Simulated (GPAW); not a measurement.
# Trilayer T-MgBr2: surface electronic structure

How far below the vacuum do the levels of trilayer T-MgBr2 lie, and where along the normal do they sit?

Method: DFT, PBEsol, PAW datasets of GPAW, plane waves, scalar-relativistic, in GPAW 26.7.0.

### 1. The starting structure

The cell holds 9 atoms: 6 Br and 3 Mg. Its edges and angles: a = 3.810 Å, b = 3.810 Å, c = 30.650 Å, α = 90.0°, β = 90.0°, γ = 120.0°. It derives from MgBr2. How the cell was made: sheets cut from a layered crystal; 3 sheets. Regions: L1, 1 atom (1 Br); L2, 1 atom (1 Mg); L3, 1 atom (1 Br); mid, 1 atom (1 Mg); rest, 5 atoms (4 Br and 1 Mg). Vacuum lies along c.

Coordinates:

```xyz
9
Lattice="3.8100 0.0000 0.0000 -1.9050 3.2996 0.0000 0.0000 0.0000 30.6500" Properties=species:S:1:pos:R:3
Br    0.0000    2.1997   23.1500
Mg    0.0000    0.0000   21.5850
Br    1.9050    1.0999   20.0200
Br    0.0000    2.1997   16.8900
Mg    0.0000    0.0000   15.3250
Br    1.9050    1.0999   13.7600
Br    0.0000    2.1997   10.6300
Mg    0.0000    0.0000    9.0650
Br    1.9050    1.0999    7.5000
```

### 2. Relaxation

Levels and vacuum steps follow bond lengths, so the atoms are relaxed first.

File run.py:

```python
import json
import numpy as np
from ase import Atoms
from ase.parallel import paropen
from gpaw import GPAW, PW, FermiDirac, Mixer, MixerDif, setup_paths
from ase.constraints import FixAtoms
from ase.optimize import BFGS

setup_paths.insert(0, '.')
atoms = Atoms(['Br', 'Mg', 'Br', 'Br', 'Mg', 'Br', 'Br', 'Mg', 'Br'],
              cell=[[3.81, 0.0, 0.0], [-1.905, 3.299557, 0.0], [0.0, 0.0, 30.65]],
              scaled_positions=[[0.333333, 0.666667, 0.755302], [0.0, 0.0, 0.704241], [0.666667, 0.333333, 0.653181], [0.333333, 0.666667, 0.55106], [0.0, 0.0, 0.5], [0.666667, 0.333333, 0.44894], [0.333333, 0.666667, 0.346819], [0.0, 0.0, 0.295759], [0.666667, 0.333333, 0.244698]],
              pbc=(True, True, True))
params = dict(mode=PW(420),
              xc='PBEsol',
              kpts={'size': (6, 6, 1), 'gamma': True},
              occupations=FermiDirac(0.02),
              nbands=-9,
              maxiter=200,
              txt='gs.txt',
              mixer=Mixer(0.05, 8, 80))
atoms.calc = calc = GPAW(**params)
opt = BFGS(atoms, trajectory='relax.traj', logfile='relax.log')
done = opt.run(fmax=0.03, steps=45)
atoms.get_potential_energy()
ef = calc.get_fermi_level()
nk, ns = len(calc.get_ibz_k_points()), calc.get_number_of_spins()
out = dict(free=atoms.get_potential_energy(force_consistent=True), ef=ef, nel=calc.get_number_of_electrons(), cell=atoms.cell[:], frac=atoms.get_scaled_positions(wrap=False),
           eig=[[calc.get_eigenvalues(k, s) for k in range(nk)] for s in range(ns)], forces=atoms.get_forces(apply_constraint=False), done=bool(done))
out['v'] = calc.get_electrostatic_potential().mean(axis=(0, 1))
with paropen('out.json', 'w') as f:
    json.dump(out, f, default=lambda a: a.tolist())
```

On the command line:

```console
$ gpaw-setup -f PBEsol Br > setup.log
$ gpaw-setup -f PBEsol Mg > setup.log
$ OMP_NUM_THREADS=1 mpirun -n 4 gpaw python run.py > run.log
```

Numbers of over 12 decimals in the logs are rounded to 6 here.

The log of the run:

```text
__  _  _
 | _ |_)|_||  |
 |__||  | ||/\| - 26.7.0

units:  Angstrom and eV
cores:  4
OpenMP: True

Versions:

Paths:

Git-hashes:

OMP_NUM_THREADS: 1

Environment variables:
  GPAW_CPUPY:          False
  GPAW_DEBUG:          False
  GPAW_MPI_BACKEND:    cgpaw
  GPAW_MPI_OPTIONS:    None
  GPAW_NO_C_EXTENSION: False
  GPAW_NO_GPU_MPI:     False
  GPAW_TRACE:          False
  GPAW_USE_GPUS:       False

Input parameters:
  mode=PW(ecut=420.0),
  kpts=MonkhorstPack(size=(6, 6, 1), gamma=True),
  maxiter=200,
  mixer=Pulay(name='pulay', nmaxold=8, beta=0.05, weight=80, sigma=0.015, g_ss=None),
  nbands=-9,
  occupations=Occupations(name='fermi-dirac', width=0.02, fixmagmom=False),
  xc=XC(name='PBEsol')

Diagonalizing LCAO Hamiltonian
Converting LCAO to pw mode

         Br

       Mg
             Br

         Br

       Mg
             Br

         Br

       Mg

             Br

Atoms  # Å, Bohr magnetons
|   | symbol |         x |        y |         z |    initial magnetic moments |
|---|--------|-----------|----------|-----------|-----------------------------|
| 0 |     Br | -0.000002 | 2.199706 | 23.150006 | ( 0.0000,  0.0000,  0.0000) |
| 1 |     Mg |  0.000000 | 0.000000 | 21.584987 | ( 0.0000,  0.0000,  0.0000) |
| 2 |     Br |  1.905002 | 1.099851 | 20.019998 | ( 0.0000,  0.0000,  0.0000) |
| 3 |     Br | -0.000002 | 2.199706 | 16.889989 | ( 0.0000,  0.0000,  0.0000) |
| 4 |     Mg |  0.000000 | 0.000000 | 15.325000 | ( 0.0000,  0.0000,  0.0000) |
| 5 |     Br |  1.905002 | 1.099851 | 13.760011 | ( 0.0000,  0.0000,  0.0000) |
| 6 |     Br | -0.000002 | 2.199706 | 10.630002 | ( 0.0000,  0.0000,  0.0000) |
| 7 |     Mg |  0.000000 | 0.000000 |  9.065013 | ( 0.0000,  0.0000,  0.0000) |
| 8 |     Br |  1.905002 | 1.099851 |  7.499994 | ( 0.0000,  0.0000,  0.0000) |

Unit cell  # Å
| periodic |         x |        y |         z |   lengths |     angles |
|----------|-----------|----------|-----------|-----------|------------|
|      yes |  3.810000 | 0.000000 |  0.000000 |  3.810000 |  90.000000 |
|      yes | -1.905000 | 3.299557 |  0.000000 |  3.810000 |  90.000000 |
|      yes |  0.000000 | 0.000000 | 30.650000 | 30.650000 | 119.999998 |

Number of symmetries: 2
Symmetry operations  # r_c * U_cc + t_c -> r_c
|   | kind |            matrix            |
|---|------|------------------------------|
| 0 |  E   |  1, 0, 0,  0, 1, 0,  0, 0, 1 |
| 1 |  i   | -1, 0, 0,  0,-1, 0,  0, 0,-1 |

BZ-sampling:
  Number of BZ points: 36
  Number of IBZ points: 20

  Monkhorst-Pack size: [6, 6, 1]
  Monkhorst-Pack shift: [0.083333, 0.083333, 0.0]

K-points  # in reciprocal-cell coordinates
|     |                                coordinates |     weight |
|-----|--------------------------------------------|------------|
|   0 | (  0.00000000,   0.00000000,   0.00000000) | 0.02777778 |
|   1 | (  0.00000000,   0.16666667,   0.00000000) | 0.05555556 |
|   2 | (  0.00000000,   0.33333333,   0.00000000) | 0.05555556 |
|   3 | (  0.00000000,   0.50000000,   0.00000000) | 0.02777778 |
|   4 | (  0.16666667,  -0.33333333,   0.00000000) | 0.05555556 |
|   5 | (  0.16666667,  -0.16666667,   0.00000000) | 0.05555556 |
|   6 | (  0.16666667,   0.00000000,   0.00000000) | 0.05555556 |
|   7 | (  0.16666667,   0.16666667,   0.00000000) | 0.05555556 |
|   8 | (  0.16666667,   0.33333333,   0.00000000) | 0.05555556 |
|   9 | (  0.16666667,   0.50000000,   0.00000000) | 0.05555556 |
| ... |                                            |            |
|  19 | (  0.50000000,   0.50000000,   0.00000000) | 0.02777778 |

Plane wave coefficients: 7583
Cutoff: 420.0 eV

Spin-components: 1 (collinear spins)
Bands:           45
Projectors:      45
Spin-degeneracy: 2
Datatype:        complex128

  Storage: CPU
  Wave functions: 108_273_600 bytes (27_068_400 per core)
  Projectors: 67_370_240 bytes (16_842_560 per core)

Parallelization:
  kpt:    4
  domain: 1
  band:   1

Density:
  Valence electrons: 72.0
  Components: 1
  Grid points: [ 20  20 147]
  Charge: 0.0  # |e|

Potential:
  Grid points: [ 20  20 147]

species:
  Br:
    name:    Bromine
    Z:       35.0
    valence: 7
    core:    28
    charge:  0.0  # [|e|]
    compensation charges:
      type: gauss
      rc: 0.35  # [Å]
      lmax: 2
    cutoffs:
      filter: 1.98  # [Å]
      core: 2.38  # [Å]
    projectors
    | kind |    occ | energy [eV] | rcut [Å] |
    |------|--------|-------------|----------|
    |   4s |  2.000 |     -20.120 |    1.111 |
    |   4p |  5.000 |      -7.856 |    1.111 |
    |    s |        |       7.091 |    1.111 |
    |    p |        |      19.355 |    1.111 |
    |    d |        |       0.000 |    1.111 |

    Using partial waves for Br as LCAO basis

  Mg:
    name:    Magnesium
    Z:       12.0
    valence: 10
    core:    2
    charge:  0.0  # [|e|]
    compensation charges:
      type: gauss
      rc: 0.33  # [Å]
      lmax: 2
    cutoffs:
      filter: 1.86  # [Å]
      core: 0.54  # [Å]
    projectors
    | kind |    occ | energy [eV] | rcut [Å] |
    |------|--------|-------------|----------|
    |   2s |  2.000 |     -79.588 |    1.090 |
    |   3s |  2.000 |      -4.679 |    1.090 |
    |   2p |  6.000 |     -46.550 |    1.085 |
    |   3p |  0.000 |      -1.306 |    1.085 |
    |    d |        |       0.000 |    1.037 |

    Using partial waves for Mg as LCAO basis

Reference energy: -441445.195376  # eV

eigensolver:
  PPCG
  Converge bands: occupied
  niter=2

density mixing:
  Pulay-Mixer
  Linear mixing parameters: 0.05
  Old densities: 8
  Fourier metric: weight=80, sigma=0.015

occupation numbers:
  Fermi-Dirac:
    width: 0.0200  # eV

poisson solver:
  ecut: 3360.0  # eV

xc functional:
  name: PBEsol with 2 nearest neighbor stencil

Initialization done in: 2.627 s

convergence criteria:
- Maximum [total energy] change in last 3 cyles: 0.0005 eV / valence electron
- Maximum integral of absolute [dens]ity change: 0.0001 electrons / valence electron
- Maximum integral of absolute [eigenst]ate change: 4e-08 eV^2 / valence electron
maximum number of iterations: 200

SCF iterations
|iter     |     time |      energy | eigst |  dens |
|---------|----------|-------------|-------|-------|
|iter:   1|       0s |  -30.268677 | -0.26 |       |
|iter:   2|       3s |  -30.211779 | -1.66 | -1.32 |
|iter:   3|       6s |  -29.952154 | -1.89 | -1.38 |
|iter:   4|       8s |  -29.911135 | -1.40 | -1.52 |
|iter:   5|      10s |  -29.868219 | -1.82 | -1.76 |
|iter:   6|      13s |  -29.866765 | -2.77 | -1.98 |
|iter:   7|      15s |  -29.828500 | -2.29 | -2.09 |
[...]
Xc:              -33.005115
  Entropy:          -0.000000
  Spinorbit:         0.000000
  ----------------------------
  Free energy:     -29.898671
  Extrapolated:    -29.898671

dipole moment: (-2.733918, -4.735286, -0.000066)  # |e|*Ang

Fermi level: 1.034
Eigenvalues  # (at kpt = [0.000, 0.000, 0.000])
| band index |      eig [eV] | occ [0-2] |
|------------|---------------|-----------|
[...]
|        ... |               |           |
[...]
Gap: 4.560 eV
Transition (v -> c):
  (s=0, k=0, n=35, [0.00, 0.00, 0.00]) -> (s=0, k=0, n=36, [0.00, 0.00, 0.00])
No difference between direct/indirect transitions

Forces  # eV/Ang
|        x |        y |        z |
|----------|----------|----------|
[...]
Force computation time: 0.422  # s

[...]
Mg
[...]
Mg
[...]
Br

       Mg

             Br

Atoms  # Å, Bohr magnetons
|   | symbol |         x |         y |         z |    initial magnetic moments |
|---|--------|-----------|-----------|-----------|-----------------------------|
[...]
| 1 |     Mg |  0.000000 |  0.000000 | 21.587918 | ( 0.0000,  0.0000,  0.0000) |
[...]
| 4 |     Mg |  0.000000 |  0.000000 | 15.325000 | ( 0.0000,  0.0000,  0.0000) |
[...]
| 6 |     Br | -0.000001 |  2.199705 | 10.563433 | ( 0.0000,  0.0000,  0.0000) |
| 7 |     Mg | -0.000000 | -0.000000 |  9.062082 | ( 0.0000,  0.0000,  0.0000) |
| 8 |     Br |  1.905001 |  1.099852 |  7.554247 | ( 0.0000,  0.0000,  0.0000) |

Unit cell  # Å
| periodic |         x |        y |         z |   lengths |     angles |
|----------|-----------|----------|-----------|-----------|------------|
|      yes |  3.810000 | 0.000000 |  0.000000 |  3.810000 |  90.000000 |
|      yes | -1.905000 | 3.299557 |  0.000000 |  3.810000 |  90.000000 |
|      yes |  0.000000 | 0.000000 | 30.650000 | 30.650000 | 119.999998 |

Initialization done in: 0.716 s

convergence criteria:
- Maximum [total energy] change in last 3 cyles: 0.0005 eV / valence electron
- Maximum integral of absolute [dens]ity change: 0.0001 electrons / valence electron
- Maximum integral of absolute [eigenst]ate change: 4e-08 eV^2 / valence electron
maximum number of iterations: 200

SCF iterations
|iter     |     time |      energy | eigst |  dens |
|---------|----------|-------------|-------|-------|
|iter:   1|     104s |  -29.899102c| -4.42 |       |
|iter:   2|     106s |  -29.898999c| -5.91 | -3.40 |
|iter:   3|     109s |  -29.898790c| -4.48 | -3.49 |
|iter:   4|     111s |  -29.898792c| -6.21 | -3.83 |
|iter:   5|     114s |  -29.898779c| -5.30 | -3.81 |
|iter:   6|     116s |  -29.898758c| -5.81 | -4.10c|
|iter:   7|     118s |  -29.898757c| -6.11 | -4.18c|
|iter:   8|     119s |  -29.898756c| -7.72c| -4.37c|

Converged in 8 steps
SCF loop duration: 17.704 s (2.213 s/step)
Energy contributions relative to reference atoms: (reference = -441445.195376)

Energy contributions:
  Kinetic:          39.339771
  Coulomb:         -35.916629
  Zero:             -0.349547
  External:          0.000000
  Xc:              -32.972351
  Entropy:          -0.000000
  Spinorbit:         0.000000
  ----------------------------
  Free energy:     -29.898756
  Extrapolated:    -29.898756

dipole moment: (-2.733734, -4.734966, 0.002861)  # |e|*Ang

Fermi level: 1.034
Eigenvalues  # (at kpt = [0.000, 0.000, 0.000])
| band index |      eig [eV] | occ [0-2] |
|------------|---------------|-----------|
[...]
|        ... |               |           |
[...]
Gap: 4.556 eV
Transition (v -> c):
  (s=0, k=0, n=35, [0.00, 0.00, 0.00]) -> (s=0, k=0, n=36, [0.00, 0.00, 0.00])
No difference between direct/indirect transitions

Forces  # eV/Ang
|        x |        y |        z |
|----------|----------|----------|
[...]
Force computation time: 0.353  # s

         Br

       Mg
             Br

         Br

       Mg
             Br

         Br

       Mg

             Br

Atoms  # Å, Bohr magnetons
|   | symbol |         x |         y |         z |    initial magnetic moments |
|---|--------|-----------|-----------|-----------|-----------------------------|
| 0 |     Br | -0.000001 |  2.199705 | 23.095793 | ( 0.0000,  0.0000,  0.0000) |
| 1 |     Mg |  0.000000 |  0.000000 | 21.588691 | ( 0.0000,  0.0000,  0.0000) |
| 2 |     Br |  1.905001 |  1.099852 | 20.086778 | ( 0.0000,  0.0000,  0.0000) |
| 3 |     Br | -0.000001 |  2.199705 | 16.824517 | ( 0.0000,  0.0000,  0.0000) |
| 4 |     Mg |  0.000000 |  0.000000 | 15.325000 | ( 0.0000,  0.0000,  0.0000) |
| 5 |     Br |  1.905001 |  1.099852 | 13.825483 | ( 0.0000,  0.0000,  0.0000) |
| 6 |     Br | -0.000001 |  2.199705 | 10.563222 | ( 0.0000,  0.0000,  0.0000) |
| 7 |     Mg | -0.000000 | -0.000000 |  9.061309 | ( 0.0000,  0.0000,  0.0000) |
| 8 |     Br |  1.905001 |  1.099852 |  7.554207 | ( 0.0000,  0.0000,  0.0000) |

Unit cell  # Å
| periodic |         x |        y |         z |   lengths |     angles |
|----------|-----------|----------|-----------|-----------|------------|
|      yes |  3.810000 | 0.000000 |  0.000000 |  3.810000 |  90.000000 |
|      yes | -1.905000 | 3.299557 |  0.000000 |  3.810000 |  90.000000 |
|      yes |  0.000000 | 0.000000 | 30.650000 | 30.650000 | 119.999998 |

Initialization done in: 0.402 s

convergence criteria:
- Maximum [total energy] change in last 3 cyles: 0.0005 eV / valence electron
- Maximum integral of absolute [dens]ity change: 0.0001 electrons / valence electron
- Maximum integral of absolute [eigenst]ate change: 4e-08 eV^2 / valence electron
maximum number of iterations: 200

SCF iterations
|iter     |     time |      energy | eigst |  dens |
|---------|----------|-------------|-------|-------|
|iter:   1|     122s |  -29.898829c| -5.29 |       |
|iter:   2|     124s |  -29.898824c| -6.29 | -4.00c|
|iter:   3|     126s |  -29.898814c| -5.69 | -4.08c|
|iter:   4|     128s |  -29.898815c| -7.12 | -4.34c|
|iter:   5|     130s |  -29.898813c| -7.05 | -4.31c|
|iter:   6|     132s |  -29.898812c| -7.28 | -4.58c|
|iter:   7|     134s |  -29.898812c| -7.68c| -4.98c|

Converged in 7 steps
SCF loop duration: 13.599 s (1.943 s/step)
Energy contributions relative to reference atoms: (reference = -441445.195376)

Energy contributions:
  Kinetic:          39.250530
  Coulomb:         -35.835204
  Zero:             -0.349577
  External:          0.000000
  Xc:              -32.964561
  Entropy:          -0.000000
  Spinorbit:         0.000000
  ----------------------------
  Free energy:     -29.898812
  Extrapolated:    -29.898812

dipole moment: (-2.733918, -4.735285, -0.000108)  # |e|*Ang

Fermi level: 1.034
Eigenvalues  # (at kpt = [0.000, 0.000, 0.000])
| band index |      eig [eV] | occ [0-2] |
|------------|---------------|-----------|
[...]
|        ... |               |           |
[...]
|         37 |         2.759 |     0.000 |
|         38 |         3.234 |     0.000 |
|         39 |         3.792 |     0.000 |
|         40 |         3.808 |     0.000 |
|         41 |         3.823 |     0.000 |
|         42 |         4.887 |     0.000 |
|         43 |         5.092 |     0.000 |
|         44 |         5.918 |     0.000 |

Gap: 4.556 eV
Transition (v -> c):
  (s=0, k=0, n=35, [0.00, 0.00, 0.00]) -> (s=0, k=0, n=36, [0.00, 0.00, 0.00])
No difference between direct/indirect transitions

Forces  # eV/Ang
|        x |        y |        z |
|----------|----------|----------|
[...]
| -0.00000 | -0.00000 |  0.02816 |  # Mg   1
| -0.00000 |  0.00000 |  0.01159 |  # Br   2
|  0.00000 | -0.00000 |  0.00589 |  # Br   3
|  0.00000 |  0.00000 |  0.00000 |  # Mg   4
| -0.00000 |  0.00000 | -0.00589 |  # Br   5
|  0.00000 | -0.00000 | -0.01159 |  # Br   6
|  0.00000 |  0.00000 | -0.02816 |  # Mg   7
| -0.00000 |  0.00000 | -0.00467 |  # Br   8

Force computation time: 0.367  # s
```

Run time: 2.3 min. Hardware: 4 MPI ranks of Intel Xeon 6975P-C (Granite Rapids), shared host.

Relaxation path:

| step | energy less that of the first step (eV) | largest force (eV/Å) |
| --- | --- | --- |
| 1 | 0.0000 | 0.3983 |
| 2 | -0.0116 | 0.3667 |
| 3 | -0.0713 | 0.0396 |
| 4 | -0.0714 | 0.0333 |
| 5 | -0.0714 | 0.0282 |

The atoms that moved most (Å):

| atom | dx | dy | dz | length |
| --- | --- | --- | --- | --- |
| Br7 | 0.000 | 0.000 | -0.067 | 0.067 |
| Br3 | 0.000 | 0.000 | 0.067 | 0.067 |
| Br6 | 0.000 | 0.000 | 0.065 | 0.065 |
| Br4 | 0.000 | 0.000 | -0.065 | 0.065 |
| Br9 | 0.000 | 0.000 | 0.054 | 0.054 |
| Br1 | 0.000 | 0.000 | -0.054 | 0.054 |

The relaxed structure:

```xyz
9
Lattice="3.8100 0.0000 0.0000 -1.9050 3.2996 0.0000 0.0000 0.0000 30.6500" Properties=species:S:1:pos:R:3
Br    0.0000    2.1997   23.0958
Mg    0.0000    0.0000   21.5887
Br    1.9050    1.0999   20.0868
Br    0.0000    2.1997   16.8245
Mg    0.0000    0.0000   15.3250
Br    1.9050    1.0999   13.8255
Br    0.0000    2.1997   10.5632
Mg    0.0000    0.0000    9.0613
Br    1.9050    1.0999    7.5542
```

Numbers from this step:

- free energy: -29.90 eV
- Fermi energy: 1.034 eV
- gap on the k-mesh: 4.556 eV
- ionisation potential, upper face: 7.335 eV
- upper vacuum level less the lowest empty level (Kohn–Sham affinity): 2.780 eV
- ionisation potential, lower face: 7.335 eV

The relaxation ends 7.9 meV an atom lower, with a reported largest force of 0.028 eV/Å.

(Part 1 of 3 ends here.)

[Logs are printed without paths, hosts, clocks, repeated set-up lines and the standing remarks that a program may print on its own settings, such as how far it seeks lower states.]

[Hosts, paths, dates, database ids (printed as entryN), source tags and the programs' standing remarks are cut or masked in the printed files.]

[Maps of the electrostatic potential energy from the unnamed code leave out the sawtooth potential of an applied field or a dipole correction, so their vacuum need not be flat; work functions include it.]
